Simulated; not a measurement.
# Zr_i (6-fold void) in ZrO2 (P2_1/c), charge +2

How does the lattice of ZrO2 (P2_1/c) respond to Zr_i (6-fold void) at charge +2, and which states lie at the filling edge? The model is a cell of 96 host atoms with 1 Zr put in.

Main program and level: unnamed code; plane-wave PAW DFT, r2SCAN; relaxation and single points of a defect supercell at fixed charge in a uniform background.

**1. Set-up**

The cell holds 97 atoms: 33 Zr and 64 O. Cell: a = 10.304 Å, b = 10.454 Å, c = 10.658 Å, α = 90.0°, β = 99.4°, γ = 90.0°. It derives from ZrO2 (space group P2_1/c). Nearest the centre at fractional (0.435, 0.018, 0.234): Zr97 at 0.00 Å, Zr25 at 2.03 Å, O54 at 2.03 Å, O36 at 2.03 Å, O9 at 2.03 Å, O35 at 2.17 Å, O53 at 2.21 Å, O32 at 2.62 Å. The cell carries charge +2.

Known beforehand: the electronic dielectric constant, principal values (4.99, 5.46, 5.48), and the static one, principal values (17.55, 22.75, 24.92), computed on the host (DFPT, PBEsol, on the r2SCAN cell), and a cell off the functional's own equilibrium shifts the ionic part.

The cell's shortest repeat is 10.3 Å.

The total moment is held at 2 μB.

**2. Relaxing the atoms, r2SCAN**

Each atom starts 0.05 Å or so off its site in a random direction. Forces are taken at one point at (¼, ¼, ¼). The cell holds 2 electrons fewer than the neutral one, with a uniform background that keeps it neutral on the whole. The moment is locked at 2 μB to get this spin state; other moments, where tried, are runs of their own.

Contents of qp2_M2.relax/input.yaml:

```yaml
crystal:
  lattice:
    - [10.30448712, 0.0, 0.00352834]
    - [0.0, 10.45403705, 0.0]
    - [-1.74354127, 0.0, 10.51483505]
  atoms:
    - { symbol: Zr, position: [0.36192815, 0.47894413, 0.39512011] }
    - { symbol: Zr, position: [0.36192815, 0.27105587, 0.14512011] }
    - { symbol: Zr, position: [0.13807185, 0.22894413, 0.35487989] }
    - { symbol: Zr, position: [0.13807185, 0.02105587, 0.10487989] }
    - { symbol: O, position: [0.0346024, 0.08315554, 0.42201239] }
    - { symbol: O, position: [0.0346024, 0.16684446, 0.17201239] }
    - { symbol: O, position: [0.27519842, 0.12868602, 0.01104655] }
    - { symbol: O, position: [0.22480158, 0.37868602, 0.23895345] }
    - { symbol: O, position: [0.27519842, 0.12131398, 0.26104655] }
[... 1 atom line left out ...]
    - { symbol: O, position: [0.4653976, 0.33315554, 0.32798761] }
    - { symbol: O, position: [0.4653976, 0.41684446, 0.07798761] }
[... 4 atom lines left out ...]
    - { symbol: O, position: [0.0346024, 0.08315554, 0.92201239] }
[... 1 atom line left out ...]
    - { symbol: O, position: [0.27519842, 0.12868602, 0.51104655] }
[... 2 atom lines left out ...]
    - { symbol: O, position: [0.22480158, 0.37131398, 0.98895345] }
[... 2 atom lines left out ...]
    - { symbol: Zr, position: [0.36192815, 0.97894413, 0.39512011] }
    - { symbol: Zr, position: [0.36192815, 0.77105587, 0.14512011] }
    - { symbol: Zr, position: [0.13807185, 0.72894413, 0.35487989] }
[... 3 atom lines left out ...]
    - { symbol: O, position: [0.27519842, 0.62868602, 0.01104655] }
    - { symbol: O, position: [0.22480158, 0.87868602, 0.23895345] }
    - { symbol: O, position: [0.27519842, 0.62131398, 0.26104655] }
    - { symbol: O, position: [0.22480158, 0.87131398, 0.48895345] }
    - { symbol: O, position: [0.4653976, 0.83315554, 0.32798761] }
    - { symbol: O, position: [0.4653976, 0.91684446, 0.07798761] }
    - { symbol: Zr, position: [0.36192815, 0.97894413, 0.89512011] }
[... 8 atom lines left out ...]
    - { symbol: O, position: [0.22480158, 0.87131398, 0.98895345] }
    - { symbol: O, position: [0.4653976, 0.83315554, 0.82798761] }
    - { symbol: O, position: [0.4653976, 0.91684446, 0.57798761] }
[... 2 atom lines left out ...]
    - { symbol: Zr, position: [0.63807185, 0.22894413, 0.35487989] }
    - { symbol: Zr, position: [0.63807185, 0.02105587, 0.10487989] }
    - { symbol: O, position: [0.5346024, 0.08315554, 0.42201239] }
    - { symbol: O, position: [0.5346024, 0.16684446, 0.17201239] }
    - { symbol: O, position: [0.77519842, 0.12868602, 0.01104655] }
    - { symbol: O, position: [0.72480158, 0.37868602, 0.23895345] }
    - { symbol: O, position: [0.77519842, 0.12131398, 0.26104655] }
[... 6 atom lines left out ...]
    - { symbol: Zr, position: [0.63807185, 0.02105587, 0.60487989] }
    - { symbol: O, position: [0.5346024, 0.08315554, 0.92201239] }
    - { symbol: O, position: [0.5346024, 0.16684446, 0.67201239] }
    - { symbol: O, position: [0.77519842, 0.12868602, 0.51104655] }
[... 5 atom lines left out ...]
    - { symbol: Zr, position: [0.86192815, 0.97894413, 0.39512011] }
[... 1 atom line left out ...]
    - { symbol: Zr, position: [0.63807185, 0.72894413, 0.35487989] }
[... 2 atom lines left out ...]
    - { symbol: O, position: [0.5346024, 0.66684446, 0.17201239] }
[... 1 atom line left out ...]
    - { symbol: O, position: [0.72480158, 0.87868602, 0.23895345] }
[... 1 atom line left out ...]
    - { symbol: O, position: [0.72480158, 0.87131398, 0.48895345] }
[... 1 atom line left out ...]
    - { symbol: O, position: [0.9653976, 0.91684446, 0.07798761] }
[... 9 atom lines left out ...]
    - { symbol: O, position: [0.72480158, 0.87131398, 0.98895345] }
[... 2 atom lines left out ...]
    - { symbol: Zr, position: [0.435378, 0.017799, 0.233722] }
  host:
    repeats: [2, 2, 2]
    atoms:
      - { symbol: Zr, position: [0.7238563, 0.95788826, 0.79024022] }
      - { symbol: Zr, position: [0.7238563, 0.54211174, 0.29024022] }
      # ... 10 more atoms of the perfect host
total_charge: 2
basis:
  ecutwfc: 500
  xc_grid: 2
hamiltonian:
  xc: r2scan
  pseudopotentials: { kind: paw, paw: { folder: soft_1 } }
kpoints:
  mp_grid: { grid: [1, 1, 1], shift: [0.25, 0.25, 0.25] }
magnetization:
  spin_polarized: true
  initial_magnetization: 2
  spin_locking: { lock_magnetization: hard }
scf:
  occupations: { method: fixed }
  max_iter: 60
output:
  forces: true
  charged_corrections:
    epsilon: [[5.41, 0.0, 0.17], [0.0, 5.46, 0.0], [0.17, 0.0, 5.06]]
    static_epsilon: [[24.57, 0.0, 1.56], [0.0, 22.75, 0.0], [1.56, 0.0, 17.9]]
    defect_position: [0.435378, 0.017799, 0.233722]
relax:
  f_tol: 0.02
  max_steps: 80
  random_displacement: { amplitude: 0.05, seed: 5322 }
checkpoint:
  write: "../qp2_M2.relax.run"
  compress: false
  write_wavefunctions: true
  write_every: 100000
```

Launch:

```console
dft run input.yaml --threads 6 --pin off --max-ram 37683MiB --backend cuda --events-out ev --progress --plain --runs-dir out
```

Numbers of over 12 decimals in the logs are rounded to 6 here.

The log of the run:

```text
[... repeated set-up lines and file paths are left out, and long positions are rounded to six places ...]
Warning: This run holds its total moment fixed (magnetization.spin_locking.lock_magnetization: hard) and mixes its density by anderson or broyden (scf.mixing.algorithm, typed or taken by auto). [...]
Engine: dft, x86_64-unknown-linux-gnu
Pseudopotentials: kind: paw
Pseudopotential: Zr, paw, valence charge 12, recommended cutoff 500 eV (meta_gga), soft_1/Zr.paw
Pseudopotential: O, paw, valence charge 6, recommended cutoff 500 eV (meta_gga), soft_1/O.paw
Functional definition: r2SCAN
  parameter k0 = 0.174
  parameter k1 = 0.065
  parameter a1 = 4.9479
  exchange = r2scan_x(k0 = k0, k1 = k1, a1 = a1)
  correlation = r2scan_c
device memory: the entry about to start is reckoned to put 9.9 GiB on a device that reports 73.2 GiB free
GPU FFT provider: cuFFT
GPU libraries: cuBLAS 13.8.2, cuFFT 12.4.0, cuSOLVER 12.3.4
Crystal: 97 atoms, lattice volume = 1132.759 Å³
Basis set: ecut = 500 eV, 28759 PW (Γ), exchange–correlation on 160×160×160 points (8 copies of the dense FFT grid, shifted against one another)
Bands: 487, of which v1, the nominal top of the filled ones, is band 389 counted from 1 (388 counted from 0)
Symmetry: 1 space group operations
k-points: 1
Non-local potential: Zr, projectors of the file, l = 0: 3, l = 1: 2, l = 2: 2, l = 3: 1
Non-local potential: O, projectors of the file, l = 0: 2, l = 1: 2, l = 2: 1
PAW form: soft (Blöchl's): semilocal exchange-correlation on the pseudo side does not see the compensation charge
PAW frozen core: Zr, regenerated for the run's functional (the file was generated under x = pbe(κ = 0.804, μ = 0.219515), c = pbe(β = 0.066725))
PAW frozen core: O, regenerated for the run's functional (the file was generated under x = pbe(κ = 0.804, μ = 0.219515), c = pbe(β = 0.066725))
PAW one-centre angular grid: Zr, 590 points (default); XC on 160 Gauss nodes
PAW one-centre angular grid: O, 302 points (default); XC on 160 Gauss nodes
Initial density: superposition of atomic densities (chi_scale 0.1, normalization cell, long waves kept (reshape's long-wave potential 0.50 eV rms))
Starting moments: Σ|m| = 2 μB on 97 of 97 sites
Initial wavefunctions: pseudopotential atomic-orbital guess
GPU buffer pool allocated for 512000 grid points (all kernels)
GPU transforms: local potential: pruned to the plane-wave sphere, on 75×80×80; band sums: pruned to the plane-wave sphere, on 80×80×80
Functional: x = r2scan, c = r2scan; τ floored in thin density (d = 2e-4 eV/Å³)
SCF iter   1: F=—  HF=-175039.634566 eV  |F-HF|=—  |Δ(HF+E_count)|=         —  Δρ=3.64e-2 (↑3.52e-2 ↓3.64e-2)  dr2=1.18e2  dr2_τ=2.49e0  dr2_m=3.12e-1  M=2.000 μB ∫|m|=2.109 μB  β_m=1.20  ethr=3.10e-3  ⟨swp⟩=5.0  Hψ=3218  notcnv=0  defer=190
preconditioner: auto → Resta (q_TF=auto, 2.563 Å⁻¹)  ε∞=3.8  [insulator: Δε(μ)=0.037 eV  Ē_g=17.421 eV  n_scr=316 (ndim 8)  ℏωp=29.2 eV  f_vac=0.000  ε∞_Penn≈3.8]
spin=Collinear: Resta preconditioning applied to the charge; magnetization (m = ρ↑ − ρ↓) channel mixes plain (no charge-response kernel on spin).
SCF iter   2: F=—  HF=-175030.578600 eV  |F-HF|=—  |Δ(HF+E_count)|=    9.06e0  Δρ=2.47e-2 (↑2.34e-2 ↓2.47e-2)  dr2=2.40e1  dr2_τ=5.73e-1  dr2_m=6.56e-1  M=2.000 μB ∫|m|=2.596 μB  β_m=1.20  ethr=3.10e-3  ⟨swp⟩=3.0  Hψ=1833  notcnv=0  defer=191  κ⁻¹=1.0e0(r=1)
SCF iter   3: F=—  HF=-175033.321028 eV  |F-HF|=—  |Δ(HF+E_count)|=    2.74e0  Δρ=1.60e-2 (↑1.60e-2 ↓1.60e-2)  dr2=1.05e1  dr2_τ=1.58e-1  dr2_m=4.17e-2  M=2.000 μB ∫|m|=2.266 μB  β_m=1.20  ethr=3.08e-3  ⟨swp⟩=2.5  Hψ=1794  notcnv=0  defer=189  κ⁻¹=7.3e-2(r=2)
SCF iter   4: F=—  HF=-175034.503547 eV  |F-HF|=—  |Δ(HF+E_count)|=    1.18e0  Δρ=9.01e-3 (↑8.90e-3 ↓9.01e-3)  dr2=2.79e0  dr2_τ=4.42e-2  dr2_m=1.01e-2  M=2.000 μB ∫|m|=2.134 μB  β_m=1.20  ethr=1.34e-3  ⟨swp⟩=2.5  Hψ=1240  notcnv=0  defer=192  κ⁻¹=1.3e-2(r=3)
SCF iter   5: F=—  HF=-175034.664136 eV  |F-HF|=—  |Δ(HF+E_count)|=   1.61e-1  Δρ=3.41e-3 (↑3.32e-3 ↓3.41e-3)  dr2=4.46e-1  dr2_τ=7.85e-3  dr2_m=4.17e-3  M=2.000 μB ∫|m|=2.103 μB  β_m=1.20  ethr=3.58e-4  ⟨swp⟩=2.0  Hψ=1756  notcnv=0  defer=192  κ⁻¹=4.6e-3(r=4)
SCF iter   6: F=—  HF=-175034.671530 eV  |F-HF|=—  |Δ(HF+E_count)|=   7.39e-3  Δρ=1.57e-3 (↑1.40e-3 ↓1.57e-3)  dr2=7.92e-2  dr2_τ=1.51e-3  dr2_m=2.44e-3  M=2.000 μB ∫|m|=2.100 μB  β_m=1.20  ethr=5.73e-5  ⟨swp⟩=2.5  Hψ=1179  notcnv=0  defer=192  κ⁻¹=5.1e-4(r=5)
SCF iter   7: F=—  HF=-175034.690815 eV  |F-HF|=—  |Δ(HF+E_count)|=   1.93e-2  Δρ=9.03e-4 (↑9.03e-4 ↓9.02e-4)  dr2=2.50e-2  dr2_τ=5.03e-4  dr2_m=6.98e-5  M=2.000 μB ∫|m|=2.091 μB  β_m=1.20  ethr=1.02e-5  ⟨swp⟩=3.0  Hψ=1540  notcnv=0  defer=192  κ⁻¹=1.3e-4(r=6)
SCF iter   8: F=—  HF=-175034.702459 eV  |F-HF|=—  |Δ(HF+E_count)|=   1.16e-2  Δρ=3.93e-4 (↑3.24e-4 ↓3.93e-4)  dr2=4.96e-3  dr2_τ=9.41e-5  dr2_m=1.84e-4  M=2.000 μB ∫|m|=2.094 μB  β_m=1.20  ethr=3.21e-6  ⟨swp⟩=2.5  Hψ=1570  notcnv=0  defer=192  κ⁻¹=1.9e-5(r=7)
SCF iter   9: F=—  HF=-175034.700603 eV  |F-HF|=—  |Δ(HF+E_count)|=   1.86e-3  Δρ=1.56e-4 (↑1.50e-4 ↓1.56e-4)  dr2=8.79e-4  dr2_τ=1.73e-5  dr2_m=6.10e-6  M=2.000 μB ∫|m|=2.090 μB  β_m=1.20  ethr=6.37e-7  ⟨swp⟩=2.0  Hψ=1789  notcnv=0  defer=192  κ⁻¹=3.8e-6(r=8)
SCF iter  10: F=—  HF=-175034.700829 eV  |F-HF|=—  |Δ(HF+E_count)|=   2.26e-4  Δρ=7.78e-5 (↑7.67e-5 ↓7.78e-5)  dr2=1.77e-4  dr2_τ=4.68e-6  dr2_m=1.83e-6  M=2.000 μB ∫|m|=2.090 μB  β_m=1.20  ethr=1.13e-7  ⟨swp⟩=2.5  Hψ=1532  notcnv=0  defer=192  κ⁻¹=1.2e-5(r=8)
SCF iter  11: F=—  HF=-175034.700917 eV  |F-HF|=—  |Δ(HF+E_count)|=   8.84e-5  Δρ=3.34e-5 (↑3.34e-5 ↓3.29e-5)  dr2=2.98e-5  dr2_τ=9.57e-7  dr2_m=2.06e-7  M=2.000 μB ∫|m|=2.090 μB  β_m=1.20  ethr=2.27e-8  ⟨swp⟩=2.0  Hψ=1532  notcnv=0  defer=192  κ⁻¹=3.4e-6(r=8)
SCF iter  12: F=-175034.700938 eV  HF=-175034.700934 eV  |F-HF|=4.38e-6  |Δ(HF+E_count)|=   1.64e-5  Δρ=1.74e-5 (↑1.71e-5 ↓1.74e-5)  dr2=8.59e-6  dr2_τ=2.43e-7  dr2_m=4.96e-8  M=2.000 μB ∫|m|=2.090 μB  ethr=1.29e-9  ⟨swp⟩=3.5  Hψ=2539  notcnv=0
SCF 1 converged in 12 iterations: F = -175034.700938 eV  dr2 = 8.59e-6
  greatest PAW one-centre occupation: 1.008 electrons in one spin orbital (limit 2), on the Zr atom at site 96 (counted from 0), in its partial waves of l = 0
relax step   1: F+E_penalty+E_count = -175034.70093806 eV  Δ(F+E_penalty+E_count) = +0.000e0 eV  max|allowed force component| = 1.702e1 eV/Å  Δτ_max = 0.0000 Å  (12 SCF iters, dr2 threshold 1.00e-5 eV, accepted)
[... the SCF cycles and remarks between the steps are left out from here to the last step ...]
[...]
relax step   5: F+E_penalty+E_count = -175043.28750149 eV  Δ(F+E_penalty+E_count) = -4.164e-2 eV  max|allowed force component| = 2.308e-1 eV/Å  Δτ_max = 0.0907 Å  (8 SCF iters, dr2 threshold 7.18e-6 eV, accepted)
relax step   6: F+E_penalty+E_count = -175043.29174125 eV  Δ(F+E_penalty+E_count) = -4.240e-3 eV  max|allowed force component| = 1.355e-1 eV/Å  Δτ_max = 0.0274 Å  (7 SCF iters, dr2 threshold 7.95e-6 eV, accepted)
relax step   7: F+E_penalty+E_count = -175043.29492062 eV  Δ(F+E_penalty+E_count) = -3.179e-3 eV  max|allowed force component| = 7.669e-2 eV/Å  Δτ_max = 0.0137 Å  (6 SCF iters, dr2 threshold 6.33e-6 eV, accepted)
relax step   8: F+E_penalty+E_count = -175043.29594113 eV  Δ(F+E_penalty+E_count) = -1.021e-3 eV  max|allowed force component| = 8.463e-3 eV/Å  Δτ_max = 0.0050 Å  (6 SCF iters, dr2 threshold 1.88e-6 eV, accepted)
iter 1 solved again at ethr=5.55e-11 eV; its pass at ethr=3.10e-3 eV (dr2=4.32e-7 eV) is discarded
SCF iter   1: F=—  HF=-175043.295941 eV  |F-HF|=—  |Δ(HF+E_count)|=         —  Δρ=3.63e-6 (↑3.61e-6 ↓3.63e-6)  dr2=4.31e-7  dr2_τ=7.70e-9  dr2_m=4.39e-9  M=2.000 μB ∫|m|=2.114 μB  β_m=1.20  ethr=5.55e-11  ⟨swp⟩=1.0  Hψ=2368  notcnv=0  defer=187
SCF iter   2: F=—  HF=-175043.295941 eV  |F-HF|=—  |Δ(HF+E_count)|=   6.77e-8  Δρ=2.67e-6 (↑2.67e-6 ↓2.65e-6)  dr2=2.52e-7  dr2_τ=3.90e-9  dr2_m=1.17e-10  M=2.000 μB ∫|m|=2.114 μB  β_m=1.20  ethr=5.55e-11  ⟨swp⟩=2.0  Hψ=1145  notcnv=0  defer=187  κ⁻¹=1.0e0(r=1)
SCF iter   3: F=-175043.295941 eV  HF=-175043.295941 eV  |F-HF|=1.71e-8  |Δ(HF+E_count)|=   9.44e-8  Δρ=1.07e-6 (↑1.07e-6 ↓1.01e-6)  dr2=4.70e-8  dr2_τ=9.06e-10  dr2_m=7.74e-10  M=2.000 μB ∫|m|=2.114 μB  ethr=1.29e-11  ⟨swp⟩=2.0  Hψ=2846  notcnv=0
SCF 9 converged in 3 iterations: F = -175043.295941 eV  dr2 = 4.70e-8
relax step   9: F+E_penalty+E_count = -175043.29594123 eV  Δ(F+E_penalty+E_count) = -9.991e-8 eV  max|allowed force component| = 8.469e-3 eV/Å  Δτ_max = 0.0000 Å  (3 SCF iters, accepted)
NSCF: frozen V_eff on 1 k-points
the band table was solved once a step of the walk had ended and its energy, with any forces and stress, was formed, with the checks that follow a solve (4998 applications of the Hamiltonian). They found nothing against the state; [...]
iter 1 solved again at ethr=6.07e-12 eV; its pass at ethr=3.10e-3 eV (dr2=4.72e-8 eV) is discarded
SCF iter   1: F=—  HF=-175043.295941 eV  |F-HF|=—  |Δ(HF+E_count)|=         —  Δρ=1.07e-6 (↑1.07e-6 ↓1.01e-6)  dr2=4.70e-8  dr2_τ=9.06e-10  dr2_m=7.69e-10  M=2.000 μB ∫|m|=2.114 μB  β_m=1.20  ethr=6.07e-12  ⟨swp⟩=2.0  Hψ=3486  notcnv=0
SCF iter   2: F=-175043.295941 eV  HF=-175043.295941 eV  |F-HF|=9.92e-9  |Δ(HF+E_count)|=   1.05e-8  Δρ=7.87e-7 (↑7.87e-7 ↓7.83e-7)  dr2=3.05e-8  dr2_τ=3.49e-10  dr2_m=1.87e-11  M=2.000 μB ∫|m|=2.114 μB  ethr=6.05e-12  ⟨swp⟩=2.5  Hψ=1760  notcnv=0
SCF 10 converged in 2 iterations: F = -175043.295941 eV  dr2 = 3.05e-8
NSCF: frozen V_eff on 1 k-points
the band table was solved once a step of the walk had ended and its energy, with any forces and stress, was formed, with the checks that follow a solve (3615 applications of the Hamiltonian). They found nothing against the state; [...]
SCF converged after 2 iterations
Stability not checked: this state was not tested for a lower state beside it, because the mixer in use, unlike msr1, does not test its closes by its own steps (another_mixer; see scf.mixing.algorithm and scf.lower_state_search)
Magnetization: 2.0000 μB (390.0000 up, 388.0000 down)
Absolute magnetization: 2.1295 μB (∫|ρ↑−ρ↓|, with the PAW one-centre terms)
Spin contamination: 0.0060 ħ² per cell (⟨S²⟩ above its minimum at these occupations)
Per-site moments (μB) at R_I (Å): [(0.000425642, 0.850837), (0.016288, 0.824812), (0.00362288, 0.840911), [... 94 left out ...]
Free energy (F): -175043.295941 eV
Harris-Foulkes:  -175043.295941 eV  (|F-HF|=9.92e-9)
Internal energy: -175043.295941 eV  (E = F + TS)
E sigma→0 (E₀):  -175043.295941 eV
Fermi energy:    13.393993 (↑ 13.393993, ↓ 10.210293) eV
--- Per-component energies (eV) ---
  E_band       = -3539.788452
  E_kinetic    = 21355.162653
  E_local      = -40154.337764  (includes V_loc(G=0)·N_el)
  E_nonlocal   = 5671.530548
  E_hartree    = 14042.128653
  E_xc         = -9526.274505
  E_vxc        = -13302.264382  (∫ρ·V_xc dr)
  E_paw        = -108900.650064  (= ΣΔE_a)
  E_vpaw       = -6005.636350  (= ΣTr[D̂ρ^β])
  E_aug_tail   = 0.016986  (compensation charges beyond the density's cutoff)
  E_vtau       = 811.484220  (kinetic-family band-sum trace: ∫τ·v_τ [+ j·A + Jᵃ·Aᵃ] dr)
  E_ewald      = -57523.391735
  E_core_change = -7.480712  (= ΣΔE_core)
  E_smearing   = -0.000000  (= −TS)
  E_closure    = 0.000000  (closes the sum)
  E_deformation_potential = 41.170509  (in the stress; not in F)
  Σ components = -175043.295941   (vs F -175043.295941, Δ=0.00e0)
--- Forces (eV/Å), atoms counted from 1 ---
  atom   1  Zr     0.00252232    -0.00149299    -0.00020454
  atom   2  Zr    -0.00383103    -0.00146267    -0.00240297
  [... 6 atoms left out ...]
  atom   9  O     -0.00372736     0.00234422    -0.00246065
  [... 15 atoms left out ...]
  atom  25  Zr     0.00337043     0.00064886    -0.00305780
  atom  26  Zr    -0.00193104    -0.00053764     0.00008636
  [... 5 atoms left out ...]
  atom  32  O      0.00006388    -0.00042348    -0.00521669
  [... 2 atoms left out ...]
  atom  35  O      0.00319607    -0.00549085     0.00007875
  atom  36  O     -0.00149399    -0.00186774    -0.00439143
  [... 15 atoms left out ...]
  atom  52  Zr    -0.00189209     0.00846601     0.00334161
  atom  53  O      0.00630508     0.00581141     0.00290666
  atom  54  O      0.00015949     0.00525958     0.00164130
  [... 42 atoms left out ...]
  atom  97  Zr     0.00354572    -0.00294830     0.00277519
  max |Σ_I F_I| component: 1.90e-3 eV/Å
--- Charged-cell corrections in eV (Makov–Payne, q = +2.000 e, ε = [[24.570, 0.000, 1.560], [0.000, 22.750, 0.000], [1.560, 0.000, 17.900]]) ---
  F (periodic)     = -175043.295941  (uncorrected; the corrections below are reported, never added to it)
  E_corr1          = +0.361692  (monopole, q²α_M/2ε̄L, of the cell on which ε is isotropic)
  F Makov-Payne    = -175042.934249  (F + E_corr1; no measured alignment; for a localised charge, not one spread in a band: unchecked)
  no potential alignment in this run, which stands beside a crystal: run the host's input off dft write-host-input, and read the two finished runs by dft place-levels (neither reads a slab, a wire or a sheet, whose cell leaves a vacuum)
--- Band table (eV) ---
  k-point 0 ↑: bands = ["-38.7089", "-38.6955", "-38.6607", "-38.6547", [... 479 left out ...] "17.7949", "17.8537", "17.8871", "17.9247"]
  k-point 0 ↓: bands = ["-38.7041", "-38.6882", "-38.6597", "-38.6535", [... 479 left out ...] "17.8554", "17.9112", "17.9626", "17.9665"]
--- Relaxed structure (9 steps of the walk, 9 accepted, 0 SCFs on fresh bases) ---
  F+E_penalty+E_count = -175043.29594123 eV   max|allowed force component| = 8.469e-3 eV/Å
  atoms:
    - { symbol: Zr, position: [0.361905, 0.480314, 0.398067] }
    - { symbol: Zr, position: [0.358989, 0.287174, 0.145949] }
    [... 6 atoms left out ...]
    - { symbol: O, position: [0.278715, 0.132766, 0.275121] }
    [... 15 atoms left out ...]
    - { symbol: Zr, position: [0.346064, 0.979381, 0.428524] }
    - { symbol: Zr, position: [0.358635, 0.753225, 0.142782] }
    [... 5 atoms left out ...]
    - { symbol: O, position: [0.238995, 0.889948, 0.241665] }
    [... 2 atoms left out ...]
    - { symbol: O, position: [0.470112, 0.840765, 0.321448] }
    - { symbol: O, position: [0.477239, 0.902498, 0.071545] }
    [... 15 atoms left out ...]
    - { symbol: Zr, position: [0.657614, 0.017560, 0.093638] }
    - { symbol: O, position: [0.526443, 0.081231, 0.409673] }
    - { symbol: O, position: [0.538438, 0.176855, 0.164173] }
    [... 42 atoms left out ...]
    - { symbol: Zr, position: [0.431847, 0.019009, 0.214685] }
```

Elapsed: 25 s, on 1 × NVIDIA H100 80GB HBM3 with 6 threads of AMD EPYC 7R13 (Zen 3), shared host; peak memory 3.2 GiB; 48 s of CPU time.

Relaxation path:

```csv
step,energy less that of the first step (eV),largest force component (eV/Å)
1,0.0000,17.0217
2,-5.6229,5.4397
3,-8.0712,0.8771
4,-8.5449,0.3389
5,-8.5866,0.2308
6,-8.5908,0.1355
7,-8.5940,0.0767
8,-8.5950,0.0085
9,-8.5950,0.0085
```

The atoms that moved most (Å, from the sites as typed, ahead of the random displacement, the mean shift of all atoms taken out):

```csv
atom,dx,dy,dz,length
Zr25,-0.223,0.007,0.357,0.420
O7,0.191,-0.183,0.308,0.406
Zr52,0.220,-0.034,-0.113,0.250
O36,0.132,-0.148,-0.062,0.208
O34,-0.133,-0.089,0.126,0.203
O9,0.011,0.122,0.153,0.196
Zr97,-0.004,0.015,-0.195,0.195
O32,0.141,0.120,0.034,0.188
```

The largest force component ends at 0.0085 eV/Å, within the tolerance of 0.02 eV/Å. The energy fell by 8.60 eV, counted from the randomly displaced start.

Neighbours of Zr97 at the end:

```csv
atom,distance (Å)
O36,2.065
O54,2.101
O9,2.157
O35,2.185
O53,2.243
O7,2.333
O32,2.457
Zr25,2.609
```

(Continued in part 2 of 2.)

[Logs are printed without paths, hosts, clocks, repeated set-up lines and the standing remarks that a program may print on its own settings, such as how far it seeks lower states.]

[Hosts, paths, dates, database ids (printed as entryN), source tags and the programs' standing remarks are cut or masked in the printed files.]

[A defect's name tells the site on which it was built; relaxed atoms can leave that site.]

[For some hosts the program warned that the k-mesh of the response run may be too coarse for force constants and the static dielectric constant; such warnings are not shown here.]
